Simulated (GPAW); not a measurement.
## Quasiparticle gap of GaS (R-3m) in GPAW

The structure is trigonal, space group R-3m (No. 166). The conventional cell has a = 3.604 Å, b = 3.604 Å, c = 23.968 Å, α = 90.00°, β = 90.00°, γ = 120.00°. Nearest to Ga lie 3 S at 2.34 Å and 1 Ga at 2.44 Å. S has 3 Ga at 2.34 Å nearest. Farther neighbours and most contacts between anions are not listed.

```
method               : DFT, LDA, plane waves, PAW (and 1 further level or step)
program              : GPAW 26.7.0
settings of one run  : cutoff 450 eV, GPAW PAW setups 1.2.1 data release, 4×4×4 k-mesh, nbands 116
cost                 : 3 runs, 5.3 min in all on 4 MPI ranks of Arm Neoverse V1, shared host (the runs of this entry)
notes                : The cell and positions are those that the Materials Project relaxed with its own functionals (PBE, PBE+U or r2SCAN), kept fixed. Limits: no spin-orbit coupling. Bands and cutoff are finite, so the gap is not at the basis limit. The miss can reach some tenths of an eV and take either sign; the mesh is an error of its own.
LDA gap              : 1.46 eV, direct
G0W0 gap on the mesh : 2.89 eV
GW settings          : 4×4×4 mesh, 106 bands, screening to 65 eV, Godby-Needs plasmon pole
known limits         : not at the basis limit; no spin-orbit coupling
```

G0W0 moves the gap on the mesh from 1.46 eV to 2.89 eV (+1.43 eV), with Z of 0.78 and 0.80 at the edges. Only 2 of the mesh's irreducible points were corrected, so a valley elsewhere could overtake.

[Paths, hosts, dates, memory and timing lines, banners, echoed tables and standing remarks are left out of the program output.]

[Logs are printed without paths, hosts, clocks, repeated set-up lines and the standing remarks that a program may print on its own settings, such as how far it seeks lower states.]

[Runs of the session that timed out or met a known fault of the program may be left out.]

[Hosts, paths, dates, database ids (printed as entryN), source tags and the programs' standing remarks are cut or masked in the printed files.]
